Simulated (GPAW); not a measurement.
# Near-edge structure at the Sn K edge of SnS (Fm-3m), part 2 of 3

Aim: the dependence of the Sn K near-edge features of SnS (Fm-3m) on volume.

GPAW 26.7.0; X-ray absorption from dipole matrix elements to empty bands, plane-wave PAW LDA.

So far. Step 2 (The field without a hole): The mesh shows a gap of 0.88 eV, so the hole is first treated in a charged cell, without the excited electron.

**4. Spectrum with FCH, Sn atom 1**

The holes are 5.8 Å apart. In GPAW the data set carries the hole's charge, so charge=0 means a charged cell and charge=-1 a neutral one. The excited electron is left out and a uniform background balances the charge. After the field has converged, empty bands are computed with the density fixed and the dipole matrix elements are summed.

The absorber has 6 S at 2.90 Å (octahedral, site symmetry m-3m).

xas.py

```python
import numpy as np
from ase import Atoms
from ase.parallel import parprint, paropen
from gpaw import GPAW, PW, FermiDirac, Mixer, MixerDif, setup_paths
from gpaw.test import gen
setup_paths.insert(0, '.')
gen('Sn', name='fch1s', xcname='LDA', corehole=(1, 0, 1), write_xml=True)
from gpaw.mpi import world
world.barrier()

atoms = Atoms('Sn4S4',
    cell=[[0, -5.8, 0],
     [-5.8, 0, 0],
     [0, 0, -5.8]],
    scaled_positions=[[0.5, 0.5, 0.5],
     [0, 0.5, 0],
     [0.5, 0, 0],
     [0, 0, 0.5],
     [0, 0, 0],
     [0.5, 0, 0.5],
     [0, 0.5, 0.5],
     [0.5, 0.5, 0]],
    pbc=True)
atoms.calc = calc = GPAW(legacy_gpaw=True, mode=PW(430, force_complex_dtype=True), xc='LDA', setups={0: 'fch1s'},
    kpts={'size': (3, 3, 3), 'gamma': True}, occupations=FermiDirac(0.02),
    charge=0, mixer=Mixer(0.1, 5, 50), maxiter=150,
    convergence={'density': 0.0001, 'eigenstates': 1e-6}, txt='scf.txt')
energy = atoms.get_potential_energy() + calc.get_reference_energy()
ef = calc.get_fermi_level()
out = dict(energy=energy, fermi=ef, forces=atoms.get_forces().tolist())
parprint(f'all-electron energy {energy:.4f} eV, Fermi level {ef:.4f} eV')
ev = np.array([[calc.get_eigenvalues(k, s) for k in range(len(calc.get_ibz_k_points()))] for s in range(calc.get_number_of_spins())])
out['homo'], out['lumo'], out['counts'] = ev[ev < ef].max(), ev[ev > ef].min(), sorted(set((ev < ef).sum((0, 2)).tolist()))
out['filled'] = (ev[:, 0] < ef).sum(1).tolist()

from ase.units import Ha
from gpaw.xas import dipole_matrix_elements
nb = int(calc.get_number_of_electrons() / 2) + 119
top, nb = nb, nb + 8 + nb // 12
nscf = calc.fixed_density(kpts={'size': (4, 4, 4), 'gamma': True}, nbands=nb,
    convergence={'bands': top, 'eigenstates': 5e-3}, maxiter=60, txt='nscf.txt')
cell = atoms.cell.array
ops = [cell.T @ U.T @ np.linalg.inv(cell.T) for U in nscf.wfs.kd.symmetry.op_scc]
filled = [40]  # bands filled in the ground state, by spin
E = np.arange(-6, 34, 0.1)
fwhm = np.interp(E, [4, 25], [8.49, 8.49])
Y, X, zero, highest = 0, 0, 1e9, 1e9
for spin in range(nscf.get_number_of_spins()):
    wfs = nscf.wfs
    mine = wfs.bd.get_slice()  # this rank's bands
    A = dipole_matrix_elements(wfs.setups[0])
    eps = np.zeros((wfs.kd.nibzkpts, nb))
    d = np.zeros((3, A.shape[1], wfs.kd.nibzkpts, nb), complex)
    for kpt in wfs.kpt_u:
        if kpt.s == spin and 0 in kpt.P_ani:
            eps[kpt.k, mine] = kpt.eps_n * Ha
            d[:, :, kpt.k, mine] = (kpt.weight * wfs.nspins / 2) ** 0.5 * np.inner(A, kpt.P_ani[0])
    world.sum(eps)
    world.sum(d)
    T = np.einsum('amkn,bmkn->abkn', d, d.conj()).real
    T = sum(np.einsum('ai,ijkn,bj->abkn', R, T, R) for R in ops) / len(ops)
    empty = np.ones_like(eps, bool) & (np.arange(nb) >= filled[spin])
    zero, highest = min(zero, eps[empty].min()), min(highest, eps[:, top - 1].min())
    lines = [(eps, T, empty)] if spin == 0 else lines + [(eps, T, empty)]
for eps, T, empty in lines:
    f = np.einsum('aakn->akn', T).reshape(3, -1)
    x = eps.ravel() - zero
    w = np.interp(x, E, fwhm) / 2.35482
    g = np.exp(-0.5 * ((E[:, None] - x) / w) ** 2) / (w * (2 * np.pi) ** 0.5)
    Y = Y + (f * empty.ravel()) @ g.T
    X = X + (f * ~empty.ravel()) @ g.T
out.update(E=E.round(2).tolist(), xas=Y.tolist(), xes=X.tolist(), zero=zero, valid=highest - zero, nk=len(eps), nb=nb)
for i in range(0, len(E), 10):
    parprint(f'{E[i]:7.2f}', *(f'{v:10.3e}' for v in Y[:, i]))
import json
with paropen('out.json', 'w') as f:
    json.dump(out, f)
```

On the command line:

```
OMP_NUM_THREADS=1 mpirun -n 4 gpaw python xas.py
```

Numbers of over 12 decimals in the logs are rounded to 6 here.

Log:

```text
Input parameters:
  convergence: {density: 0.0001,
                eigenstates: 1e-06}
  kpts: {gamma: True,
         size: (3, 3, 3)}
  maxiter: 150
  mixer: {backend: pulay,
          beta: 0.1,
          method: separate,
          nmaxold: 5,
          weight: 50}
  mode: {ecut: 430.0,
         force_complex_dtype: True,
         name: pw}
  occupations: {fixmagmom: False,
                name: fermi-dirac,
                width: 0.02}
  setups: {0: fch1s}

Initialize ...

[... PAW data sets ...]

Reference energy: -685496.165296  # eV

Spin-paired calculation

[... convergence settings ...]
Symmetries present (total): 48
  [... symmetry matrices ...]

27 k-points: 3 x 3 x 3 Monkhorst-Pack grid
4 k-points in the irreducible part of the Brillouin zone
       k-points in crystal coordinates                weights
   0:     0.00000000    0.00000000    0.00000000          1/27
   1:     0.33333333    0.00000000    0.00000000          6/27
   2:     0.33333333    0.33333333    0.00000000         12/27
   3:     0.33333333    0.33333333    0.33333333          8/27

Wave functions: Plane wave expansion
  Cutoff energy: 430.000 eV
  Number of coefficients (min, max): 3911, 3972
  Pulay-stress correction: 0.000000 eV/Ang^3 (de/decut=0.000000)
  Using FFTW library
  Wavefunction extrapolation:
    Improved wavefunction reuse through dual PAW basis

Occupation numbers: Fermi-Dirac:
  width: 0.0200  # eV

Eigensolver
   Davidson(niter=2)

Densities:
  Coarse grid: 28*28*28 grid
  Fine grid: 56*56*56 grid
  Total Charge: 1.000000

Density mixing:
  Method: separate
  Backend: pulay
  Linear mixing parameter: 0.1
  old densities: 5
  Width of damping distribution: 1.1
  Damping of long wavelength oscillations: 50

[... Hamiltonian set-up ...]
Number of atoms: 8
Number of atomic orbitals: 52
Number of bands in calculation: 52
Number of valence electrons: 80
Bands to converge: occupied

... initialized

Initializing position-dependent things.

Density initialized from atomic densities
Creating initial wave functions:
  52 bands from LCAO basis set

         Sn     S

       S      Sn

         S      Sn

       Sn     S

Atomic positions and initial magnetic moments

Positions:
   0 Sn    -2.900000   -2.900000   -2.900000    ( 0.0000,  0.0000,  0.0000)
   1 Sn    -2.900000    0.000000    0.000000    ( 0.0000,  0.0000,  0.0000)
   2 Sn     0.000000   -2.900000    0.000000    ( 0.0000,  0.0000,  0.0000)
   3 Sn     0.000000    0.000000   -2.900000    ( 0.0000,  0.0000,  0.0000)
   4 S      0.000000    0.000000    0.000000    ( 0.0000,  0.0000,  0.0000)
   5 S      0.000000   -2.900000   -2.900000    ( 0.0000,  0.0000,  0.0000)
   6 S     -2.900000    0.000000   -2.900000    ( 0.0000,  0.0000,  0.0000)
   7 S     -2.900000   -2.900000    0.000000    ( 0.0000,  0.0000,  0.0000)

Unit cell:
           periodic     x           y           z      points  spacing
  1. axis:    yes    0.000000   -5.800000    0.000000    28     0.2071
  2. axis:    yes   -5.800000    0.000000    0.000000    28     0.2071
  3. axis:    yes    0.000000    0.000000   -5.800000    28     0.2071

  Lengths:   5.800000   5.800000   5.800000
  Angles:   90.000000  90.000000  90.000000

Effective grid spacing dv^(1/3) = 0.2071

iter:   1   -56.328959
iter:   2   -55.868273   -1.36  -1.29
iter:   3   -55.190081   -1.92  -1.38
iter:   4   -55.138366   -2.76  -1.66
iter:   5   -55.109650   -3.09  -1.81
iter:   6   -55.108592c  -3.50  -2.35
iter:   7   -55.102621c  -4.07  -2.57
iter:   8   -55.102632c  -5.15  -3.11
iter:   9   -55.102436c  -5.65  -3.24
iter:  10   -55.102427c  -6.60c -3.50
iter:  11   -55.102419c  -6.23c -3.59
iter:  12   -55.102422c  -6.81c -4.10c

Converged after 12 iterations.

Dipole moment: (-0.000000, -0.000000, -0.000000) |e|*Ang

Energy contributions relative to reference atoms: (reference = -685496.165296)

Kinetic:         -6.209688
Potential:      -18.038053
External:        +0.000000
XC:             -31.387323
Entropy (-ST):   -0.000000
Local:           +0.532641
SIC:             +0.000000
--------------------------
Free energy:    -55.102422
Extrapolated:   -55.102422

Showing only first 2 kpts
 Kpt  Band  Eigenvalues  Occupancy
  0    38      3.57859    2.00000
  0    39      3.57859    2.00000
  0    40      9.26880    0.00000
  0    41      9.26880    0.00000

  1    38      4.17977    2.00000
  1    39      4.98547    2.00000
  1    40      6.73878    0.00000
[...]
Fermi level: 5.93141

Gap: 0.786 eV
Transition (v -> c):
  (s=0, k=3, n=39, [0.33, 0.33, 0.33]) -> (s=0, k=3, n=40, [0.33, 0.33, 0.33])
No difference between direct/indirect transitions

Forces in eV/Ang:
  0 Sn   -0.00000    0.00000    0.00000
  1 Sn   -0.00000    0.00000    0.00000
  2 Sn    0.00000    0.00000    0.00000
  3 Sn    0.00000    0.00000    0.00000
  4 S     0.00000    0.00000    0.00000
  5 S     0.00000    0.00000    0.00000
  6 S     0.00000    0.00000    0.00000
  7 S     0.00000    0.00000    0.00000
Scalar-relativistic atomic LDA calculation for Sn (Tin, Z=50)
Core hole in 1s state (1s occupation: 1.0)
750 radial gridpoints.
|------------------------------------------------|
|------------------------------------------------|
[... the atom generator's iteration count ...]

Energy contributions:
-------------------------
Kinetic:    +5276.056261
XC:          -143.890541
Potential: -10225.661103
-------------------------
Total:      -5093.495383

state      eigenvalue         ekin         rmax
-----------------------------------------------
1s^1.0 : -1088.196241  1367.904766        0.019
2s^2.0 :  -167.334963   290.036643        0.105
2p^6.0 :  -152.111082   277.465433        0.083
3s^2.0 :   -33.069662    83.401320        0.303
3p^6.0 :   -27.833859    78.099019        0.294
3d^10.0:   -19.332510    71.560928        0.244
4s^2.0 :    -5.688765    22.953194        0.727
4p^6.0 :    -4.044466    19.741147        0.763
4d^10.0:    -1.556882    13.630167        0.846
5s^2.0 :    -0.761474     3.525616        1.879
5p^2.0 :    -0.450294     2.286700        2.241
-----------------------------------------------
(units: Bohr and Hartree)

Generating PAW setup
Kinetic energy of the core from tauc = 5260.686108729569
Cutoffs:
rc(s)=2.270
rc(p)=2.400
rc(d)=2.240
rc(vbar)=2.250
rc(comp)=2.260
rc(nct)=2.400

Kinetic energy of the core states: 5128.129960
Charge: 1.0
Core electrons: 35.0
Valence electrons: 14.0
Pseudo-core charge: 0.221958
Shape function alpha=1.958
Pseudo-electron charge 6.372038
state    eigenvalue         norm
--------------------------------
5s(2) :    -0.761474     1.228420
*s    :     0.238526
5p(2) :    -0.450294     1.048618
*p    :     0.549706
4d(10):    -1.556882     0.159600
*d    :    -0.556882
--------------------------------

Diagonalizing with gridspacing h=0.050

state   all-electron     PAW
-------------------------------
5s:      -0.761474    -0.762236
5p:      -0.450294    -0.451667
4d:      -1.556882    -1.557625
*f:                   -0.025424
-------------------------------
all-electron energy -685551.2677 eV, Fermi level 5.9314 eV
[...]
31.00  1.559e-08  1.559e-08  1.559e-08
  32.00  1.545e-08  1.545e-08  1.545e-08
  33.00  1.513e-08  1.513e-08  1.513e-08
```

Elapsed: 29 s, on 4 MPI ranks of Intel Xeon Platinum 8488C (Sapphire Rapids), shared host; peak memory 0.28 GiB; 1.9 min of CPU time.

The Sn K spectrum, Sn atom 1, full core hole (charged cell) (energy from the lowest empty level; intensity scaled to a mean of 1 over the first 20 eV):

| E (eV) | intensity |
| --- | --- |
| -2.0 | 0.77 |
| -1.4 | 0.90 |
| -0.8 | 1.03 |
| -0.2 | 1.15 |
| 0.4 | 1.26 |
| 1.0 | 1.34 |
| 1.6 | 1.40 |
| 2.2 | 1.43 |
| 2.8 | 1.43 |
| 3.4 | 1.41 |
| 4.0 | 1.36 |
| 4.6 | 1.29 |
| 5.2 | 1.21 |
| 5.8 | 1.13 |
| 6.4 | 1.05 |
| 7.0 | 0.98 |
| 7.6 | 0.92 |
| 8.2 | 0.87 |
| 8.8 | 0.84 |
| 9.4 | 0.82 |
| 10.0 | 0.81 |
| 10.6 | 0.81 |
| 11.2 | 0.82 |
| 11.8 | 0.83 |
| 12.4 | 0.84 |
| 13.0 | 0.85 |
| 13.6 | 0.86 |
| 14.2 | 0.87 |
| 14.8 | 0.87 |
| 15.4 | 0.87 |
| 16.0 | 0.87 |
| 16.6 | 0.86 |
| 17.2 | 0.85 |
| 17.8 | 0.83 |
| 18.4 | 0.82 |
| 19.0 | 0.81 |
| 19.6 | 0.80 |
| 20.2 | 0.80 |
| 20.8 | 0.79 |
| 21.4 | 0.80 |
| 22.0 | 0.80 |
| 22.6 | 0.81 |
| 23.2 | 0.82 |
| 23.8 | 0.84 |
| 24.4 | 0.85 |
| 25.0 | 0.87 |
| 25.6 | 0.88 |
| 26.2 | 0.89 |
| 26.8 | 0.90 |
| 27.4 | 0.91 |
| 28.0 | 0.91 |
| 28.6 | 0.91 |
| 29.2 | 0.92 |
| 29.8 | 0.92 |
| 30.4 | 0.92 |
| 31.0 | 0.92 |

Main maxima below 27 eV (height): 2.6 eV (1.44) and 15.0 eV (0.87). A K edge sees empty p states on the absorber.

The energy difference (zero at 29256 eV) isn't read as a photon energy: for so heavy an absorber the terms left out (the hole's spin, the functional's error) amount to tens of eV or more.

**5. Supercell without a hole, the energy reference**

The cell changes for the next run, so it gets a reference energy of its own.

The cell differs from the one that the last finished run ended in (a 5.800 → 5.682 Å, b 5.800 → 5.682 Å, c 5.800 → 5.682 Å).

scf.py

```python
import numpy as np
from ase import Atoms
from ase.parallel import parprint, paropen
from gpaw import GPAW, PW, FermiDirac, Mixer, MixerDif, setup_paths
from gpaw.test import gen
setup_paths.insert(0, '.')
gen('Sn', name='nch1s', xcname='LDA', corehole=(1, 0, 0), write_xml=True)
from gpaw.mpi import world
world.barrier()

atoms = Atoms('Sn4S4',
    cell=[[0, -5.68159943, 0],
     [-5.68159943, 0, 0],
     [0, 0, -5.68159943]],
    scaled_positions=[[0.5, 0.5, 0.5],
     [0, 0.5, 0],
     [0.5, 0, 0],
     [0, 0, 0.5],
     [0, 0, 0],
     [0.5, 0, 0.5],
     [0, 0.5, 0.5],
     [0.5, 0.5, 0]],
    pbc=True)
atoms.calc = calc = GPAW(legacy_gpaw=True, mode=PW(430, force_complex_dtype=True), xc='LDA', setups={0: 'nch1s'},
    kpts={'size': (3, 3, 3), 'gamma': True}, occupations=FermiDirac(0.02),
    charge=0, mixer=Mixer(0.1, 5, 50), maxiter=150,
    convergence={'density': 0.0001, 'eigenstates': 1e-6}, txt='scf.txt')
energy = atoms.get_potential_energy() + calc.get_reference_energy()
ef = calc.get_fermi_level()
out = dict(energy=energy, fermi=ef, forces=atoms.get_forces().tolist())
parprint(f'all-electron energy {energy:.4f} eV, Fermi level {ef:.4f} eV')
ev = np.array([[calc.get_eigenvalues(k, s) for k in range(len(calc.get_ibz_k_points()))] for s in range(calc.get_number_of_spins())])
out['homo'], out['lumo'], out['counts'] = ev[ev < ef].max(), ev[ev > ef].min(), sorted(set((ev < ef).sum((0, 2)).tolist()))
out['filled'] = (ev[:, 0] < ef).sum(1).tolist()
import json
with paropen('out.json', 'w') as f:
    json.dump(out, f)
```

On the command line:

```
OMP_NUM_THREADS=1 mpirun -n 4 gpaw python scf.py
```

Log:

```text
Input parameters:
  convergence: {density: 0.0001,
                eigenstates: 1e-06}
  kpts: {gamma: True,
         size: (3, 3, 3)}
  maxiter: 150
  mixer: {backend: pulay,
          beta: 0.1,
          method: separate,
          nmaxold: 5,
          weight: 50}
  mode: {ecut: 430.0,
         force_complex_dtype: True,
         name: pw}
  occupations: {fixmagmom: False,
                name: fermi-dirac,
[...]
*s    :     0.603157
5p(2) :    -0.142200     1.024228
*p    :     0.857800
4d(10):    -0.952163     0.215312
*d    :     0.047837
--------------------------------

Diagonalizing with gridspacing h=0.050

state   all-electron     PAW
-------------------------------
5s:      -0.396843    -0.397377
5p:      -0.142200    -0.142842
4d:      -0.952163    -0.953074
*f:                    0.066259
-------------------------------
all-electron energy -714802.0870 eV, Fermi level 7.0360 eV
[key lines of the parts left out:]
Converged after 9 iterations.
Dipole moment: (-0.000000, -0.000000, -0.000000) |e|*Ang
Free energy:    -41.403962
Fermi level: 7.03601
```

It took 6.6 s on 4 MPI ranks; peak memory 0.23 GiB; 25 s of CPU time.

Reference energy: -714802.087 eV with the cores included.

**6. Spectrum with FCH, Sn atom 1**

Shorter bonds are expected to push antibonding states and scattering resonances up, and longer ones down; the cell is scaled to test that.

Changed against the first core-hole run: volume scale from 1 to 0.94.

xas.py: that of step 4 with these lines changed.

```diff
@@ -11,5 +11,5 @@
 atoms = Atoms('Sn4S4',
-    cell=[[0, -5.8, 0],
-     [-5.8, 0, 0],
-     [0, 0, -5.8]],
+    cell=[[0, -5.68159943, 0],
+     [-5.68159943, 0, 0],
+     [0, 0, -5.68159943]],
     scaled_positions=[[0.5, 0.5, 0.5],
@@ -37,3 +37,3 @@
 from gpaw.xas import dipole_matrix_elements
-nb = int(calc.get_number_of_electrons() / 2) + 119
+nb = int(calc.get_number_of_electrons() / 2) + 112
 top, nb = nb, nb + 8 + nb // 12
```

On the command line:

```
OMP_NUM_THREADS=1 mpirun -n 4 gpaw python xas.py
```

Log:

```text
Input parameters:
  convergence: {density: 0.0001,
                eigenstates: 1e-06}
  kpts: {gamma: True,
         size: (3, 3, 3)}
  maxiter: 150
  mixer: {backend: pulay,
          beta: 0.1,
          method: separate,
          nmaxold: 5,
          weight: 50}
  mode: {ecut: 430.0,
         force_complex_dtype: True,
         name: pw}
  occupations: {fixmagmom: False,
                name: fermi-dirac,
[...]
*d    :    -0.556882
--------------------------------

Diagonalizing with gridspacing h=0.050

state   all-electron     PAW
-------------------------------
5s:      -0.761474    -0.762236
5p:      -0.450294    -0.451667
4d:      -1.556882    -1.557625
*f:                   -0.025424
-------------------------------
all-electron energy -685552.2429 eV, Fermi level 6.7591 eV
[...]
32.00  1.488e-08  1.488e-08  1.488e-08
  33.00  1.441e-08  1.441e-08  1.441e-08
[key lines of the parts left out:]
Converged after 12 iterations.
Dipole moment: (-0.000000, -0.000000, -0.000000) |e|*Ang
Free energy:    -56.077642
Fermi level: 6.75906
```

Wall time 26 s (4 MPI ranks); peak memory 0.27 GiB.

| E (eV) | first run | this run |
| --- | --- | --- |
| -2.0 | 0.77 | 0.73 |
| -1.0 | 0.99 | 0.95 |
| 0.0 | 1.19 | 1.15 |
| 1.0 | 1.34 | 1.31 |
| 2.0 | 1.43 | 1.40 |
| 3.0 | 1.43 | 1.41 |
| 4.0 | 1.36 | 1.36 |
| 5.0 | 1.24 | 1.25 |
| 6.0 | 1.10 | 1.13 |
| 7.0 | 0.98 | 1.01 |
| 8.0 | 0.89 | 0.91 |
| 9.0 | 0.83 | 0.85 |
| 10.0 | 0.81 | 0.82 |
| 11.0 | 0.81 | 0.82 |
| 12.0 | 0.83 | 0.83 |
| 13.0 | 0.85 | 0.85 |
| 14.0 | 0.87 | 0.86 |
| 15.0 | 0.87 | 0.87 |
| 16.0 | 0.87 | 0.87 |
| 17.0 | 0.85 | 0.85 |
| 18.0 | 0.83 | 0.83 |
| 19.0 | 0.81 | 0.80 |
| 20.0 | 0.80 | 0.78 |
| 21.0 | 0.79 | 0.77 |
| 22.0 | 0.80 | 0.77 |
| 23.0 | 0.82 | 0.78 |
| 24.0 | 0.84 | 0.80 |
| 25.0 | 0.87 | 0.83 |
| 26.0 | 0.89 | 0.85 |
| 27.0 | 0.90 | 0.87 |
| 28.0 | 0.91 | 0.88 |
| 29.0 | 0.92 | 0.89 |
| 30.0 | 0.92 | 0.89 |

Against the first run the r.m.s. difference is 2 %. The highest intensity below 24 eV stays at 2.6 eV.

The photon energy of the zero moves by +0.03 eV.

**7. Supercell without a hole, the energy reference**

The cell changes for the next run, so it gets a reference energy of its own.

The cell differs from the one that the last finished run ended in (a 5.682 → 5.741 Å, b 5.682 → 5.741 Å, c 5.682 → 5.741 Å).

scf.py: that of step 5 with these lines changed.

```diff
@@ -11,5 +11,5 @@
 atoms = Atoms('Sn4S4',
-    cell=[[0, -5.68159943, 0],
-     [-5.68159943, 0, 0],
-     [0, 0, -5.68159943]],
+    cell=[[0, -5.74141014, 0],
+     [-5.74141014, 0, 0],
+     [0, 0, -5.74141014]],
     scaled_positions=[[0.5, 0.5, 0.5],
```

On the command line:

```
OMP_NUM_THREADS=1 mpirun -n 4 gpaw python scf.py
```

Log:

```text
Input parameters:
  convergence: {density: 0.0001,
                eigenstates: 1e-06}
  kpts: {gamma: True,
         size: (3, 3, 3)}
  maxiter: 150
  mixer: {backend: pulay,
          beta: 0.1,
          method: separate,
          nmaxold: 5,
          weight: 50}
  mode: {ecut: 430.0,
         force_complex_dtype: True,
         name: pw}
  occupations: {fixmagmom: False,
                name: fermi-dirac,
[...]
*s    :     0.603157
5p(2) :    -0.142200     1.024228
*p    :     0.857800
4d(10):    -0.952163     0.215312
*d    :     0.047837
--------------------------------

Diagonalizing with gridspacing h=0.050

state   all-electron     PAW
-------------------------------
5s:      -0.396843    -0.397377
5p:      -0.142200    -0.142842
4d:      -0.952163    -0.953074
*f:                    0.066259
-------------------------------
all-electron energy -714802.0342 eV, Fermi level 6.6166 eV
[key lines of the parts left out:]
Converged after 9 iterations.
Dipole moment: (0.000000, -0.000000, -0.000000) |e|*Ang
Free energy:    -41.351210
Fermi level: 6.61658
```

Elapsed: 6.5 s, on 4 MPI ranks; peak memory 0.23 GiB; 25 s of CPU time.

Reference energy: -714802.034 eV with the cores included.

[end of part 2 of 3]

[Banner, clock and machine lines of the logs are left out without a mark of their own.]

[Logs are printed without paths, hosts, clocks, repeated set-up lines and the standing remarks that a program may print on its own settings, such as how far it seeks lower states.]

[Hosts, paths, dates, database ids (printed as entryN), source tags and the programs' standing remarks are cut or masked in the printed files.]

[Lists of maxima count a maximum above −3 eV only where it reaches 4 % of the highest in the window and stands out from its surroundings by 2 % of it (1.5 % where it reaches 55 %); shoulders and weaker maxima are passed over, and of the rest the first, up to two pre-edge ones and the few strongest are named.]
